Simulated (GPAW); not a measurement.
## Bands by layer and vacuum level of trilayer T-TiS2

Wanted: the bands by layer, the work function or ionisation potential, and valence spectra of trilayer T-TiS2.

Calculated with GPAW 26.7.0; DFT, PBEsol, PAW datasets of GPAW, plane waves, scalar-relativistic.

## (1) Set-up

The cell holds 9 atoms: 6 S and 3 Ti. Cell: a = 3.412 Å, b = 3.412 Å, c = 29.238 Å, α = 90.0°, β = 90.0°, γ = 120.0°. It derives from TiS2. How the cell was made: sheets cut from a layered crystal; 3 sheets. Regions: L1, 1 atom (1 S); L2, 1 atom (1 Ti); L3, 1 atom (1 S); mid, 1 atom (1 Ti); rest, 5 atoms (4 S and 1 Ti). Vacuum lies along c.

As a file:

```xyz
9
Lattice="3.4120 0.0000 0.0000 -1.7060 2.9549 0.0000 0.0000 0.0000 29.2375" Properties=species:S:1:pos:R:3
S     0.0000    1.9699   21.7375
Ti    0.0000    0.0000   20.3138
S     1.7060    0.9850   18.8900
S     0.0000    1.9699   16.0425
Ti    0.0000    0.0000   14.6188
S     1.7060    0.9850   13.1950
S     0.0000    1.9699   10.3475
Ti    0.0000    0.0000    8.9237
S     1.7060    0.9850    7.5000
```

## (2) Relaxing the atoms

The cut or typed positions aren't at rest, and spectra shift with geometry, so the relaxation comes first.

The input, run.py:

```python
import json
import numpy as np
from ase import Atoms
from ase.parallel import paropen
from gpaw import GPAW, PW, FermiDirac, Mixer, MixerDif, setup_paths
from ase.constraints import FixAtoms
from ase.optimize import BFGS

setup_paths.insert(0, '.')
atoms = Atoms(['S', 'Ti', 'S', 'S', 'Ti', 'S', 'S', 'Ti', 'S'],
              cell=[[3.412, 0.0, 0.0], [-1.706, 2.954879, 0.0], [0.0, 0.0, 29.2375]],
              scaled_positions=[[0.333333, 0.666667, 0.74348], [0.0, 0.0, 0.694784], [0.666667, 0.333333, 0.646088], [0.333333, 0.666667, 0.548696], [0.0, 0.0, 0.5], [0.666667, 0.333333, 0.451304], [0.333333, 0.666667, 0.353912], [0.0, 0.0, 0.305216], [0.666667, 0.333333, 0.25652]],
              pbc=(True, True, True))
params = dict(mode=PW(420),
              xc='PBEsol',
              kpts={'size': (6, 6, 1), 'gamma': True},
              occupations=FermiDirac(0.02),
              nbands=-9,
              maxiter=200,
              txt='gs.txt',
              mixer=Mixer(0.05, 8, 80))
atoms.calc = calc = GPAW(**params)
opt = BFGS(atoms, trajectory='relax.traj', logfile='relax.log')
done = opt.run(fmax=0.03, steps=45)
atoms.get_potential_energy()
ef = calc.get_fermi_level()
nk, ns = len(calc.get_ibz_k_points()), calc.get_number_of_spins()
out = dict(free=atoms.get_potential_energy(force_consistent=True), ef=ef, nel=calc.get_number_of_electrons(), cell=atoms.cell[:], frac=atoms.get_scaled_positions(wrap=False),
           eig=[[calc.get_eigenvalues(k, s) for k in range(nk)] for s in range(ns)], forces=atoms.get_forces(apply_constraint=False), done=bool(done))
out['v'] = calc.get_electrostatic_potential().mean(axis=(0, 1))
with paropen('out.json', 'w') as f:
    json.dump(out, f, default=lambda a: a.tolist())
```

Started as:

```bash
$ gpaw-setup -f PBEsol S > setup.log
$ gpaw-setup -f PBEsol Ti > setup.log
$ OMP_NUM_THREADS=1 mpirun -n 4 gpaw python run.py > run.log
```

Numbers of over 12 decimals in the logs are rounded to 6 here.

The program printed:

```text
__  _  _
 | _ |_)|_||  |
 |__||  | ||/\| - 26.7.0

units:  Angstrom and eV
cores:  4
OpenMP: True

Versions:

Paths:

Git-hashes:

OMP_NUM_THREADS: 1

Environment variables:
  GPAW_CPUPY:          False
  GPAW_DEBUG:          False
  GPAW_MPI_BACKEND:    cgpaw
  GPAW_MPI_OPTIONS:    None
  GPAW_NO_C_EXTENSION: False
  GPAW_NO_GPU_MPI:     False
  GPAW_TRACE:          False
  GPAW_USE_GPUS:       False

Input parameters:
  mode=PW(ecut=420.0),
  kpts=MonkhorstPack(size=(6, 6, 1), gamma=True),
  maxiter=200,
  mixer=Pulay(name='pulay', nmaxold=8, beta=0.05, weight=80, sigma=0.015, g_ss=None),
  nbands=-9,
  occupations=Occupations(name='fermi-dirac', width=0.02, fixmagmom=False),
  xc=XC(name='PBEsol')

Diagonalizing LCAO Hamiltonian
Converting LCAO to pw mode

         S

       Ti
            S

         S

       Ti
            S

         S

       Ti
            S

Atoms  # Å, Bohr magnetons
|   | symbol |         x |        y |         z |    initial magnetic moments |
|---|--------|-----------|----------|-----------|-----------------------------|
| 0 |      S | -0.000002 | 1.969920 | 21.737497 | ( 0.0000,  0.0000,  0.0000) |
| 1 |     Ti |  0.000000 | 0.000000 | 20.313747 | ( 0.0000,  0.0000,  0.0000) |
| 2 |      S |  1.706002 | 0.984959 | 18.889998 | ( 0.0000,  0.0000,  0.0000) |
| 3 |      S | -0.000002 | 1.969920 | 16.042499 | ( 0.0000,  0.0000,  0.0000) |
| 4 |     Ti |  0.000000 | 0.000000 | 14.618750 | ( 0.0000,  0.0000,  0.0000) |
| 5 |      S |  1.706002 | 0.984959 | 13.195001 | ( 0.0000,  0.0000,  0.0000) |
| 6 |      S | -0.000002 | 1.969920 | 10.347502 | ( 0.0000,  0.0000,  0.0000) |
| 7 |     Ti |  0.000000 | 0.000000 |  8.923753 | ( 0.0000,  0.0000,  0.0000) |
| 8 |      S |  1.706002 | 0.984959 |  7.500004 | ( 0.0000,  0.0000,  0.0000) |

Unit cell  # Å
| periodic |         x |        y |         z |   lengths |     angles |
|----------|-----------|----------|-----------|-----------|------------|
|      yes |  3.412000 | 0.000000 |  0.000000 |  3.412000 |  90.000000 |
|      yes | -1.706000 | 2.954879 |  0.000000 |  3.412000 |  90.000000 |
|      yes |  0.000000 | 0.000000 | 29.237500 | 29.237500 | 119.999997 |

Number of symmetries: 2
Symmetry operations  # r_c * U_cc + t_c -> r_c
|   | kind |            matrix            |
|---|------|------------------------------|
| 0 |  E   |  1, 0, 0,  0, 1, 0,  0, 0, 1 |
| 1 |  i   | -1, 0, 0,  0,-1, 0,  0, 0,-1 |

BZ-sampling:
  Number of BZ points: 36
  Number of IBZ points: 20

  Monkhorst-Pack size: [6, 6, 1]
  Monkhorst-Pack shift: [0.083333, 0.083333, 0.0]

K-points  # in reciprocal-cell coordinates
|     |                                coordinates |     weight |
|-----|--------------------------------------------|------------|
|   0 | (  0.00000000,   0.00000000,   0.00000000) | 0.02777778 |
|   1 | (  0.00000000,   0.16666667,   0.00000000) | 0.05555556 |
|   2 | (  0.00000000,   0.33333333,   0.00000000) | 0.05555556 |
|   3 | (  0.00000000,   0.50000000,   0.00000000) | 0.02777778 |
|   4 | (  0.16666667,  -0.33333333,   0.00000000) | 0.05555556 |
|   5 | (  0.16666667,  -0.16666667,   0.00000000) | 0.05555556 |
|   6 | (  0.16666667,   0.00000000,   0.00000000) | 0.05555556 |
|   7 | (  0.16666667,   0.16666667,   0.00000000) | 0.05555556 |
|   8 | (  0.16666667,   0.33333333,   0.00000000) | 0.05555556 |
|   9 | (  0.16666667,   0.50000000,   0.00000000) | 0.05555556 |
| ... |                                            |            |
|  19 | (  0.50000000,   0.50000000,   0.00000000) | 0.02777778 |

Plane wave coefficients: 5794
Cutoff: 420.0 eV

Spin-components: 1 (collinear spins)
Bands:           45
Projectors:      48
Spin-degeneracy: 2
Datatype:        complex128

  Storage: CPU
  Wave functions: 82_785_600 bytes (20_696_400 per core)
  Projectors: 53_350_720 bytes (13_337_680 per core)

Parallelization:
  kpt:    4
  domain: 1
  band:   1

Density:
  Valence electrons: 72.0
  Components: 1
  Grid points: [ 18  18 140]
  Charge: 0.0  # |e|

Potential:
  Grid points: [ 18  18 140]

species:
  S:
    name:    Sulfur
    Z:       16.0
    valence: 6
    core:    10
    charge:  0.0  # [|e|]
    compensation charges:
      type: gauss
      rc: 0.24  # [Å]
      lmax: 2
    cutoffs:
      filter: 1.77  # [Å]
      core: 1.66  # [Å]
    projectors
    | kind |    occ | energy [eV] | rcut [Å] |
    |------|--------|-------------|----------|
    |   3s |  2.000 |     -17.192 |    0.974 |
    |   3p |  4.000 |      -6.978 |    0.979 |
    |    s |        |      10.020 |    0.974 |
    |    p |        |      20.234 |    0.979 |
    |    d |        |       0.000 |    0.900 |

    Using partial waves for S as LCAO basis

  Ti:
    name:    Titanium
    Z:       22.0
    valence: 12
    core:    10
    charge:  0.0  # [|e|]
    compensation charges:
      type: gauss
      rc: 0.38  # [Å]
      lmax: 2
    cutoffs:
      filter: 2.23  # [Å]
      core: 1.02  # [Å]
    projectors
    | kind |    occ | energy [eV] | rcut [Å] |
    |------|--------|-------------|----------|
    |   3s |  2.000 |     -62.441 |    1.270 |
    |   4s |  2.000 |      -4.477 |    1.270 |
    |   3p |  6.000 |     -38.776 |    1.058 |
    |   4p |  0.000 |      -1.449 |    1.058 |
    |   3d |  2.000 |      -4.275 |    1.058 |
    |    d |        |      22.937 |    1.058 |

    Using partial waves for Ti as LCAO basis

Reference energy: -134634.438922  # eV

eigensolver:
  PPCG
  Converge bands: occupied
  niter=2

density mixing:
  Pulay-Mixer
  Linear mixing parameters: 0.05
  Old densities: 8
  Fourier metric: weight=80, sigma=0.015

occupation numbers:
  Fermi-Dirac:
    width: 0.0200  # eV

poisson solver:
  ecut: 3360.0  # eV

xc functional:
  name: PBEsol with 2 nearest neighbor stencil

Initialization done in: 2.294 s

convergence criteria:
- Maximum [total energy] change in last 3 cyles: 0.0005 eV / valence electron
- Maximum integral of absolute [dens]ity change: 0.0001 electrons / valence electron
- Maximum integral of absolute [eigenst]ate change: 4e-08 eV^2 / valence electron
maximum number of iterations: 200

SCF iterations
|iter     |     time |      energy | eigst |  dens |
|---------|----------|-------------|-------|-------|
|iter:   1|       0s |  -61.731408 | +0.15 |       |
|iter:   2|       3s |  -61.068229 | -1.07 | -1.04 |
|iter:   3|       7s |  -59.835799 | -0.66 | -1.12 |
|iter:   4|      10s |  -59.566576 | -1.65 | -1.32 |
|iter:   5|      13s |  -59.414372 | -1.15 | -1.44 |
|iter:   6|      16s |  -59.417899 | -2.48 | -1.71 |
|iter:   7|      19s |  -59.412832c| -2.90 | -1.74 |
[...]
|        ... |               |           |
[...]
No gap
No difference between direct/indirect transitions

Forces  # eV/Ang
|        x |        y |        z |
|----------|----------|----------|
|  0.00001 |  0.00002 | -0.19165 |  # S    0
|  0.00000 | -0.00000 | -0.02311 |  # Ti   1
| -0.00001 | -0.00002 |  0.19180 |  # S    2
|  0.00001 |  0.00002 | -0.17192 |  # S    3
|  0.00000 |  0.00000 |  0.00000 |  # Ti   4
| -0.00001 | -0.00002 |  0.17192 |  # S    5
|  0.00001 |  0.00002 | -0.19180 |  # S    6
[...]
Force computation time: 0.429  # s

         S

       Ti
            S

         S

       Ti
            S

         S

       Ti
            S

Atoms  # Å, Bohr magnetons
|   | symbol |         x |         y |         z |    initial magnetic moments |
|---|--------|-----------|-----------|-----------|-----------------------------|
| 0 |      S | -0.000001 |  1.969923 | 21.715027 | ( 0.0000,  0.0000,  0.0000) |
| 1 |     Ti |  0.000000 | -0.000000 | 20.310938 | ( 0.0000,  0.0000,  0.0000) |
| 2 |      S |  1.706001 |  0.984957 | 18.912835 | ( 0.0000,  0.0000,  0.0000) |
| 3 |      S | -0.000001 |  1.969922 | 16.022043 | ( 0.0000,  0.0000,  0.0000) |
| 4 |     Ti |  0.000000 |  0.000000 | 14.618750 | ( 0.0000,  0.0000,  0.0000) |
| 5 |      S |  1.706001 |  0.984957 | 13.215457 | ( 0.0000,  0.0000,  0.0000) |
| 6 |      S | -0.000001 |  1.969922 | 10.324665 | ( 0.0000,  0.0000,  0.0000) |
| 7 |     Ti | -0.000000 |  0.000000 |  8.926562 | ( 0.0000,  0.0000,  0.0000) |
| 8 |      S |  1.706001 |  0.984956 |  7.522473 | ( 0.0000,  0.0000,  0.0000) |

Unit cell  # Å
| periodic |         x |        y |         z |   lengths |     angles |
|----------|-----------|----------|-----------|-----------|------------|
|      yes |  3.412000 | 0.000000 |  0.000000 |  3.412000 |  90.000000 |
|      yes | -1.706000 | 2.954879 |  0.000000 |  3.412000 |  90.000000 |
|      yes |  0.000000 | 0.000000 | 29.237500 | 29.237500 | 119.999997 |

Initialization done in: 0.626 s

convergence criteria:
- Maximum [total energy] change in last 3 cyles: 0.0005 eV / valence electron
- Maximum integral of absolute [dens]ity change: 0.0001 electrons / valence electron
- Maximum integral of absolute [eigenst]ate change: 4e-08 eV^2 / valence electron
maximum number of iterations: 200

SCF iterations
|iter     |     time |      energy | eigst |  dens |
|---------|----------|-------------|-------|-------|
|iter:   1|     103s |  -59.721880 | -1.30 |       |
|iter:   2|     106s |  -59.475563 | -1.93 | -1.86 |
|iter:   3|     109s |  -59.458139 | -2.08 | -2.24 |
[...]
|iter:  19|     159s |  -59.412222c| -6.23 | -4.21c|
|iter:  20|     162s |  -59.412225c| -7.07 | -4.34c|
|iter:  21|     165s |  -59.412224c| -7.40c| -4.42c|

Converged in 21 steps
SCF loop duration: 65.134 s (3.102 s/step)
Energy contributions relative to reference atoms: (reference = -134634.438922)

Energy contributions:
  Kinetic:          53.429197
  Coulomb:         -61.534126
  Zero:              0.505079
  External:          0.000000
  Xc:              -51.810083
  Entropy:          -0.004582
  Spinorbit:         0.000000
  ----------------------------
  Free energy:     -59.414515
  Extrapolated:    -59.412224

dipole moment: (-5.472586, -9.478798, 0.000546)  # |e|*Ang

Fermi level: 0.957
Eigenvalues  # (at kpt = [0.000, 0.000, 0.000])
| band index |      eig [eV] | occ [0-2] |
|------------|---------------|-----------|
[...]
|        ... |               |           |
[...]
|        ... |               |           |
[...]
No gap
No difference between direct/indirect transitions

Forces  # eV/Ang
|        x |        y |        z |
|----------|----------|----------|
[...]
Force computation time: 0.415  # s

         S

       Ti
            S

         S

       Ti
            S

         S

       Ti
            S

Atoms  # Å, Bohr magnetons
|   | symbol |         x |         y |         z |    initial magnetic moments |
|---|--------|-----------|-----------|-----------|-----------------------------|
| 0 |      S | -0.000001 |  1.969923 | 21.717963 | ( 0.0000,  0.0000,  0.0000) |
| 1 |     Ti |  0.000000 | -0.000000 | 20.311404 | ( 0.0000,  0.0000,  0.0000) |
| 2 |      S |  1.706001 |  0.984957 | 18.909467 | ( 0.0000,  0.0000,  0.0000) |
| 3 |      S | -0.000001 |  1.969922 | 16.024925 | ( 0.0000,  0.0000,  0.0000) |
| 4 |     Ti | -0.000000 |  0.000000 | 14.618750 | ( 0.0000,  0.0000,  0.0000) |
| 5 |      S |  1.706001 |  0.984957 | 13.212575 | ( 0.0000,  0.0000,  0.0000) |
| 6 |      S | -0.000001 |  1.969922 | 10.328033 | ( 0.0000,  0.0000,  0.0000) |
| 7 |     Ti | -0.000000 |  0.000000 |  8.926096 | ( 0.0000,  0.0000,  0.0000) |
| 8 |      S |  1.706001 |  0.984956 |  7.519537 | ( 0.0000,  0.0000,  0.0000) |

Unit cell  # Å
| periodic |         x |        y |         z |   lengths |     angles |
|----------|-----------|----------|-----------|-----------|------------|
|      yes |  3.412000 | 0.000000 |  0.000000 |  3.412000 |  90.000000 |
|      yes | -1.706000 | 2.954879 |  0.000000 |  3.412000 |  90.000000 |
|      yes |  0.000000 | 0.000000 | 29.237500 | 29.237500 | 119.999997 |

Initialization done in: 0.623 s

convergence criteria:
- Maximum [total energy] change in last 3 cyles: 0.0005 eV / valence electron
- Maximum integral of absolute [dens]ity change: 0.0001 electrons / valence electron
- Maximum integral of absolute [eigenst]ate change: 4e-08 eV^2 / valence electron
maximum number of iterations: 200

SCF iterations
|iter     |     time |      energy | eigst |  dens |
|---------|----------|-------------|-------|-------|
|iter:   1|     169s |  -59.425271c| -2.85 |       |
[...]
|iter:   5|     182s |  -59.413170c| -4.95 | -3.27 |
|iter:   6|     185s |  -59.412851c| -4.21 | -3.32 |
|iter:   7|     188s |  -59.412762c| -5.61 | -3.23 |
|iter:   8|     191s |  -59.412746c| -4.77 | -3.34 |
|iter:   9|     194s |  -59.412697c| -5.33 | -3.47 |
|iter:  10|     197s |  -59.412661c| -5.12 | -3.58 |
|iter:  11|     200s |  -59.412654c| -6.01 | -3.66 |
|iter:  12|     204s |  -59.412660c| -5.68 | -3.99 |
|iter:  13|     207s |  -59.412659c| -7.52c| -4.06c|

Converged in 13 steps
SCF loop duration: 40.402 s (3.108 s/step)
Energy contributions relative to reference atoms: (reference = -134634.438922)

Energy contributions:
  Kinetic:          52.681145
  Coulomb:         -60.934432
  Zero:              0.505968
  External:          0.000000
  Xc:              -51.663096
  Entropy:          -0.004488
  Spinorbit:         0.000000
  ----------------------------
  Free energy:     -59.414903
  Extrapolated:    -59.412659

dipole moment: (-5.472487, -9.478627, 0.002756)  # |e|*Ang

Fermi level: 0.960
Eigenvalues  # (at kpt = [0.000, 0.000, 0.000])
| band index |      eig [eV] | occ [0-2] |
|------------|---------------|-----------|
[...]
|        ... |               |           |
[...]
|         35 |         1.000 |     0.238 |
|         36 |         1.371 |     0.000 |
|         37 |         1.371 |     0.000 |
|         38 |         1.373 |     0.000 |
|         39 |         1.373 |     0.000 |
|         40 |         1.401 |     0.000 |
|         41 |         1.401 |     0.000 |
|        ... |               |           |
|         44 |         2.402 |     0.000 |

No gap
No difference between direct/indirect transitions

Forces  # eV/Ang
|        x |        y |        z |
|----------|----------|----------|
[...]
| -0.00000 | -0.00000 | -0.00067 |  # Ti   1
| -0.00000 | -0.00001 | -0.01986 |  # S    2
|  0.00000 |  0.00001 |  0.01054 |  # S    3
|  0.00000 |  0.00000 |  0.00000 |  # Ti   4
| -0.00000 | -0.00001 | -0.01054 |  # S    5
|  0.00000 |  0.00001 |  0.01986 |  # S    6
|  0.00000 |  0.00000 |  0.00067 |  # Ti   7
| -0.00000 | -0.00001 | -0.00877 |  # S    8

Force computation time: 0.414  # s
```

It took 3.6 min on 4 MPI ranks of Arm Neoverse V1, shared host.

Step by step:

```csv
step,energy less that of the first step (eV),largest force (eV/Å)
1,0.0000,0.2312
2,-0.0037,0.1918
3,-0.0118,0.0536
4,-0.0122,0.0199
```

The atoms that moved most (Å):

```csv
atom,dx,dy,dz,length
S9,0.000,0.000,0.020,0.020
S1,0.000,0.000,-0.020,0.020
S3,0.000,0.000,0.019,0.019
S7,0.000,0.000,-0.019,0.019
S6,0.000,0.000,0.018,0.018
S4,0.000,0.000,-0.018,0.018
```

The relaxed structure:

```xyz
9
Lattice="3.4120 0.0000 0.0000 -1.7060 2.9549 0.0000 0.0000 0.0000 29.2375" Properties=species:S:1:pos:R:3
S     0.0000    1.9699   21.7180
Ti    0.0000    0.0000   20.3114
S     1.7060    0.9850   18.9095
S     0.0000    1.9699   16.0249
Ti    0.0000    0.0000   14.6188
S     1.7060    0.9850   13.2126
S     0.0000    1.9699   10.3280
Ti    0.0000    0.0000    8.9261
S     1.7060    0.9850    7.5195
```

This step gave:

| Item | Value |
| --- | --- |
| free energy | -59.4149 eV |
| Fermi energy | 0.9598 eV |
| work function, upper face | 5.828 eV |
| work function, lower face | 5.828 eV |

The relaxation ends 1.4 meV an atom lower, with a reported largest force of 0.020 eV/Å.

(Continued in part 2 of 2.)

[Logs are printed without paths, hosts, clocks, repeated set-up lines and the standing remarks that a program may print on its own settings, such as how far it seeks lower states.]

[Hosts, paths, dates, database ids (printed as entryN), source tags and the programs' standing remarks are cut or masked in the printed files.]

[Maps of the electrostatic potential energy from the unnamed code leave out the sawtooth potential of an applied field or a dipole correction, so their vacuum need not be flat; work functions include it.]
